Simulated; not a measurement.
# SiC (P6_3mc): I_C, q = −1, part 2 of 2

How does the lattice of SiC (P6_3mc) respond to I_C at charge −1, and which states lie at the filling edge? The model is a cell of 108 host atoms with 1 C taken out and 1 I put in.

Plane-wave PAW DFT, r2SCAN; relaxation and single points of a defect supercell at fixed charge in a uniform background.

So far: The starting structure; Relaxation, r2SCAN.

## Step 2: Relaxation, r2SCAN (continued)

Level of this step: plane-wave PAW DFT, r2SCAN; relaxation of all atoms of a defect supercell at fixed charge in a uniform background; PAW set soft_1.

Relaxation path:

```csv
step,energy less that of the first step (eV),largest force component (eV/Å)
1,0.0000,28.2052
2,-13.9656,11.7957
3,-21.6660,5.1242
4,-24.0502,1.3021
5,-24.4152,0.4587
6,-24.4325,0.5035
7,-24.4684,0.1245
8,-24.4728,0.1216
9,-24.4805,0.1651
10,-24.4866,0.2177
11,-24.4986,0.1241
12,-24.4151,0.4958
13,-24.5048,0.1515
14,-24.5064,0.1206
15,-24.5069,0.0235
16,-24.5071,0.0091
```

Relaxation step 12 was tried and not accepted.

The atoms that moved most (Å, from the sites as typed, ahead of the random displacement, the mean shift of all atoms taken out):

```csv
atom,dx,dy,dz,length
Si53,-0.548,-0.304,-0.219,0.663
Si89,0.513,-0.296,-0.216,0.631
Si51,0.010,0.004,0.625,0.625
Si101,-0.003,0.419,-0.152,0.446
C56,-0.054,-0.010,-0.081,0.098
C93,0.058,0.035,0.060,0.091
C45,0.006,-0.056,0.069,0.089
C57,-0.040,0.031,0.062,0.080
```

The largest force component ends at 0.0091 eV/Å, within the tolerance of 0.02 eV/Å. The energy fell by 24.51 eV, counted from the randomly displaced start.

Neighbours of I59 at the end:

```csv
atom,distance (Å)
Si101,2.406
Si51,2.488
Si53,2.505
Si89,2.517
C11,3.056
C47,3.067
C45,3.107
C23,3.113
C95,3.140
C57,3.145
C92,3.171
```

Among the atoms that came to bonding distance: Si89–Si17 2.57 Å (from 3.08); Si89–Si77 2.55 Å (from 3.08); Si53–Si5 2.54 Å (from 3.08).

## Step 3: Levels and charges at this geometry

Defect states can disperse in a cell of this size, so the energy is taken again at a 2×2×2 shifted mesh, on the relaxed structure. This run also reports how far each state near the gap is spread, and the spin density at the nuclei.

The sampling is now a 2×2×2 shifted mesh.

qm1_M2.point/input.yaml reads:

```yaml
crystal:
  checkpoint: "../qm1_M2.relax.run"
  host: checkpoint
total_charge: -1
basis:
  ecutwfc: 500
  xc_grid: 2
hamiltonian:
  xc: r2scan
  pseudopotentials: { kind: paw, paw: { folder: soft_1 } }
kpoints:
  mp_grid: { grid: [2, 2, 2], shift: [0.5, 0.5, 0.5] }
magnetization:
  spin_polarized: true
  initial_magnetization: 2
  spin_locking: { lock_magnetization: hard }
scf:
  occupations: { method: fermi_dirac, width: 0.01 }
  max_iter: 60
output:
  forces: true
  eigenvalues: true
  charged_corrections:
    epsilon: [7.09, 7.09, 7.35]
    static_epsilon: [10.43, 10.43, 10.95]
    defect_position: [0.555556, 0.444444, 0.541528]
  eigenstates: { localisation: true }
  populations: true
  efg: {}
checkpoint:
  read: "../qm1_M2.relax.run"
  write: "../qm1_M2.point.run"
  compress: false
  write_wavefunctions: false
  write_every: 100000
```

Command:

```sh
$ dft run input.yaml --threads 4 --pin off --max-ram 15073MiB --backend cpu --events-out ev --progress --plain --runs-dir out
```

Numbers of over 12 decimals in the logs are rounded to 6 here.

What it wrote:

```text
[...]
crystal.checkpoint: the structure is that of <dir>, a `relax` run, at its step 16: its result, under r2scan at a charge of -1 e; 108 atoms read, 0 with a starting moment; crystal.structure_sha256 for this input is
I: output.efg is read without spin–orbit coupling, which moves field gradients at and beside such atoms by some per cent and up to a factor of two; PAW files take it under magnetization.noncollinear and magnetization.spin_orbit
[...]
Crystal: 108 atoms, lattice volume = 1116.095 Å³
Basis set: ecut = 500 eV, 28399 PW (Γ), exchange–correlation on 144×144×240 points (8 copies of the dense FFT grid, shifted against one another)
Bands: 332, of which v1, the nominal top of the filled ones, is band 223 counted from 1 (222 counted from 0)
Symmetry: 1 space group operations
[...]
k-points: 4 of 8 (time reversal used)
[...]
Stability of the state it starts from, as read at its close in the collinear treatment: not read, because the mixer in use, unlike msr1, does not test its closes by its own steps (another_mixer); its run was given moments
Starting moments: Σ|m| = 2 μB on 108 of 108 sites; this step starts from the density that it was given
[...]
SCF iter  13: F=-55384.786703 eV  HF=-55384.786703 eV  |F-HF|=1.16e-9  |Δ(HF+E_count)|=   1.63e-8  Δρ=4.63e-7 (↑4.63e-7 ↓4.09e-7)  dr2=8.84e-9  dr2_τ=2.25e-11  dr2_m=1.92e-10  M=2.000 μB ∫|m|=3.019 μB  ethr=9.01e-12  ⟨swp⟩=4.0  Hψ=6478  notcnv=0
SCF 1 converged in 13 iterations: F = -55384.786703 eV  dr2 = 8.84e-9
[...]
this state was not tested for a lower state beside it, because the mixer in use, unlike msr1, does not test its closes by its own steps (another_mixer; see scf.mixing.algorithm and scf.lower_state_search)
SCF converged after 13 iterations
Magnetization: 2.0000 μB (224.0000 up, 222.0000 down)
Absolute magnetization: 3.0267 μB (∫|ρ↑−ρ↓|, with the PAW one-centre terms)
[...]
Per-site moments (μB) at R_I (Å): [(0.000436616, 0.774394), (0.00582332, 0.766607), (0.00242661, 0.773901), [... 105 left out ...]
Free energy (F): -55384.786703 eV
[...]
Internal energy: -55384.785580 eV  (E = F + TS)
E sigma→0 (E₀):  -55384.786142 eV
Entropy (-TS):   -0.001123 eV (-0.010 meV/atom)
Fermi energy:    12.371618 (↑ 12.444876, ↓ 12.015246) eV
[...]
--- Forces (eV/Å), atoms counted from 1 ---
  atom   1  Si     0.06028205    -0.01474186    -0.04817180
  atom   2  Si    -0.18080706     0.15289933     0.24425098
  [... 8 atoms left out ...]
  atom  11  C     -0.06268585     0.07339341    -0.12330228
  [... 35 atoms left out ...]
  atom  47  C      0.00428179     0.03555419    -0.13687839
  [... 3 atoms left out ...]
  atom  51  Si     0.01186738     0.01892635     0.14442141
  [... 1 atom left out ...]
  atom  53  Si     0.07398918    -0.07816815     0.13080380
  [... 5 atoms left out ...]
  atom  59  I      0.07640511    -0.01286558     0.08063715
  [... 11 atoms left out ...]
  atom  71  C     -0.20809727    -0.08549959     0.02687409
  [... 17 atoms left out ...]
  atom  89  Si     0.13274437    -0.06011719     0.15764234
  [... 5 atoms left out ...]
  atom  95  C      0.05299461    -0.04265206    -0.15222478
  [... 5 atoms left out ...]
  atom 101  Si     0.09405632     0.56720180    -0.01081969
  [... 5 atoms left out ...]
  atom 107  C      0.04424873    -0.07394770    -0.02180809
  [... 1 atom left out ...]
  max |Σ_I F_I| component: 1.82e-2 eV/Å
--- PAW observables at the nuclei: V_zz in 10²¹ V/m², potentials from the cell's mean, atoms counted from 1 ---
  [... 20 lines on atoms farther from the defect left out ...]
  atom  11  C  V_zz =    +0.936653   η = 0.8587   by run symmetry: allowed
            electrostatic potential = -419.048834 V   contact ρ = 865.907615 e/Å³   contact ρ_s (e/Å³): all electrons +0.473226, valence +0.481474
  [... 70 lines on atoms farther from the defect left out ...]
  atom  47  C  V_zz =    -0.759579   η = 0.9997   by run symmetry: allowed
[...]
atom  51  Si V_zz =    +4.888761   η = 0.0284   by run symmetry: allowed
[...]
atom  53  Si V_zz =    +4.025507   η = 0.1338   by run symmetry: allowed
[...]
atom  59  I  V_zz =   -12.463590   η = 0.9962   by run symmetry: allowed
[...]
atom  71  C  V_zz =    -0.757206   η = 0.8737   by run symmetry: allowed
[...]
atom  89  Si V_zz =    +3.527707   η = 0.1153   by run symmetry: allowed
[...]
atom  95  C  V_zz =    +0.763725   η = 0.9760   by run symmetry: allowed
[...]
atom 101  Si V_zz =    +6.878718   η = 0.0631   by run symmetry: allowed
[...]
atom 107  C  V_zz =    +0.786881   η = 0.8757   by run symmetry: allowed
[...]
F Makov-Payne    = n/a  (the rows are of the electrons' constant alone; dft place-levels tells what screens the charge)
[...]
--- Band table (eV; the first three rows and the last of 8) ---
[...]
[... further k-points left out ...]
--- Löwdin populations: 108 sites ---
  site symbol       q [e]    m [muB]
     0     Si      2.9408     0.0008
     1     Si      2.9508     0.0209
  [... 8 atoms left out ...]
    10      C      5.0004     0.0588
  [... 35 atoms left out ...]
    46      C      4.9984     0.0560
  [... 3 atoms left out ...]
    50     Si      3.1799    -0.1933
  [... 1 atom left out ...]
    52     Si      3.2014     0.2822
  [... 5 atoms left out ...]
    58      I     16.4018     0.0670
  [... 11 atoms left out ...]
    70      C      4.9888     0.0271
  [... 17 atoms left out ...]
    88     Si      3.2126     0.3192
  [... 5 atoms left out ...]
    94      C      4.9958     0.0600
  [... 5 atoms left out ...]
   100     Si      3.1372     0.1041
  [... 5 atoms left out ...]
   106      C      4.9880     0.0283
  [... 1 atom left out ...]
  spilling = 0.011084 (of n_electrons = 446.000000)
```

It took 3.9 min on 4 threads of Intel Xeon 6975P-C (Granite Rapids), shared host; peak memory 9.4 GiB; 14 min of CPU time.

Under r2SCAN at a 2×2×2 shifted mesh the largest force component on this structure is 0.57 eV/Å, so it isn't at rest in these settings.

States next to the filling edge at the first k-point, on the run's own zero (eigenstates.tsv). The participation number counts the atoms that a state is spread over, of 108; bands count from 0.

```csv
spin,band,energy (eV),occupation,participation,largest share on,share
down,216,9.118,1.00,61.2,C19,0.03
down,217,9.183,1.00,76.1,C67,0.03
down,218,9.226,1.00,72.3,C93,0.03
down,219,9.339,1.00,73.4,I59,0.04
down,220,9.470,1.00,51.2,I59,0.06
down,221,11.726,1.00,23.5,Si51,0.17
down,222,12.467,0.00,89.1,Si89,0.02
down,223,12.640,0.00,72.6,Si64,0.03
down,224,12.795,0.00,81.6,Si89,0.05
down,225,12.886,0.00,40.8,Si53,0.07
down,226,13.022,0.00,94.0,Si101,0.02
up,217,9.168,1.00,76.2,C67,0.03
up,218,9.211,1.00,71.3,C93,0.04
up,219,9.318,1.00,71.8,I59,0.04
up,220,9.441,1.00,63.0,I59,0.04
up,221,11.364,1.00,25.4,Si53,0.11
up,222,11.881,1.00,24.5,Si89,0.13
up,223,12.475,0.05,74.1,Si88,0.03
up,224,12.594,0.00,69.7,Si16,0.03
up,225,12.783,0.00,61.4,Si101,0.05
up,226,12.970,0.00,60.6,Si51,0.07
up,227,13.049,0.00,71.6,Si51,0.04
```

Under r2SCAN at the first k-point of a 2×2×2 shifted mesh, the highest filled state is spin up, spread over 24 of 108 atoms, and the lowest empty one, 0.59 eV above it, is spin down, spread over 89 of 108 atoms.

Löwdin populations of the atoms near the centre, and their excess over far atoms of the same element, which can also hold differences between inequivalent host sites (the log counts sites from 0):

```csv
atom,distance from the centre (Å),electrons,excess
I59,0.08,16.402,-
Si101,2.33,3.137,0.189
Si89,2.51,3.213,0.264
Si51,2.51,3.180,0.232
Si53,2.55,3.201,0.253
C95,3.11,4.996,0.008
C47,3.11,4.998,0.010
C107,3.13,4.988,0.000
```

The largest moments in the atoms' spheres: Si89 0.07, Si53 0.06, Si51 -0.04, C83 0.04, C95 0.03, C11 0.03 μB.

Isotropic hyperfine couplings from the contact spin densities (Fermi contact term with core polarisation, no dipolar part), the largest:

```csv
atom,isotope,distance from the centre (Å),contact spin density (e/Å³),A (MHz)
I59,127I,0.08,1.40,93.6
Si89,29Si,2.51,1.19,-78.0
Si53,29Si,2.55,1.02,-67.2
C83,13C,5.32,0.479,39.9
C11,13C,3.13,0.473,39.4
Si50,29Si,3.17,0.563,-37.1
C47,13C,3.11,0.385,32.1
C95,13C,3.11,0.375,31.2
Si51,29Si,2.51,-0.467,30.7
C23,13C,3.14,0.366,30.5
```

From the caveats of place-levels on the r2SCAN run of this state at a 2×2×2 shifted mesh, each cut to its opening words:

- charge −1 (2 μB): it parts from the run at its places by a charge that spreads by about 3 Å along one vector (1.4 Å or more is wide), by its potential at epsilon [7.09, 7.09, [...]
- charge −1 (2 μB): its alignment with the host at atomic sites is doubtful: the mean over the far sites moves by -0.0722 eV from their farther parts to their nearer, more than [...]
- charge −1 (2 μB): the host's ions (past the first shell or, of a walk that freed a part, those that it held) aren't shown at rest: they stand up to 0.099 Å off their sites, 3.67 [...]
- charge −1 (2 μB): its sublattices stand up to 0.0547 Å off the host's, which by the two runs' forces adds about +0.06 eV to its energy against the host's, and moves the band [...]
- charge −1 (2 μB): its moments are held at its close (magnetization.spin_locking), by a field of 0.073 eV a Bohr magneton, and its energy and levels are of the state that this [...]
- charge −1 (2 μB): flagged: stability check not made

## Step 4: Summary of results

```yaml
charge: −1
total_moment: 2.00 μB, locked in the input
energy_over_the_lowest_state_of_this_charge_uncorrected: 0.14 eV
energy_gained_in_the_first_finished_relaxation_of_this_state_as_set_up: 24.51 eV, from the randomly displaced start
largest_displacement_from_the_ideal_sites: 0.66 Å
neighbours_of_i59: Si 2.41, Si 2.49, Si 2.50, Si 2.52, C 3.06, C 3.07, C 3.11, C 3.11 Å
move_of_i59_off_its_site: 0.08 Å
highest_filled_state_at_the_first_k_point: spin up, spread over 24 of 108 atoms
lowest_empty_state_at_the_first_k_point: 0.59 eV above it, spin down, spread over 89 of 108 atoms
```

At charge −1 the cell relaxes by 24.51 eV from its start (a figure that depends in part on that start) in its first finished relaxation; after the last one (r2SCAN) atoms stand up to 0.66 Å from the ideal sites; at the first k-point the highest filled state is spread over 24 of 108 atoms and the lowest empty one lies 0.59 eV above it. place-levels (r2SCAN) holds charge −1 at 0 μB (lowest) and 2 μB (0.12 eV over the lowest), and puts (0/−1) at 2.56 eV (with band filling) above the valence top, with a gap of 2.37 eV. Another run of this charge, with another spin or start, lies 0.14 eV lower under r2SCAN at a 2×2×2 shifted mesh, a margin that sampling or further relaxation can turn. The energy fell by 24.507 eV from the randomly displaced start; against the sites as typed, Si53 ends farthest off, by 0.66 Å, once the mean shift is taken out. Under r2SCAN the spin or a carrier reads as spread out; as far as it is, those hyperfine couplings shrink as the cell grows and aren't those of a centre alone. Keep in mind: r2SCAN makes the gap too small and tends to spread out bound carriers; spin–orbit coupling, which can matter with heavy atoms, is left out; force components of up to 0.57 eV/Å remain in a run at the final settings.

[Logs are printed without paths, hosts, clocks, repeated set-up lines and the standing remarks that a program may print on its own settings, such as how far it seeks lower states.]

[Hosts, paths, dates, database ids (printed as entryN), source tags and the programs' standing remarks are cut or masked in the printed files.]

[A defect's name tells the site on which it was built; relaxed atoms can leave that site.]

[For some hosts the program warned that the k-mesh of the response run may be too coarse for force constants and the static dielectric constant; such warnings are not shown here.]
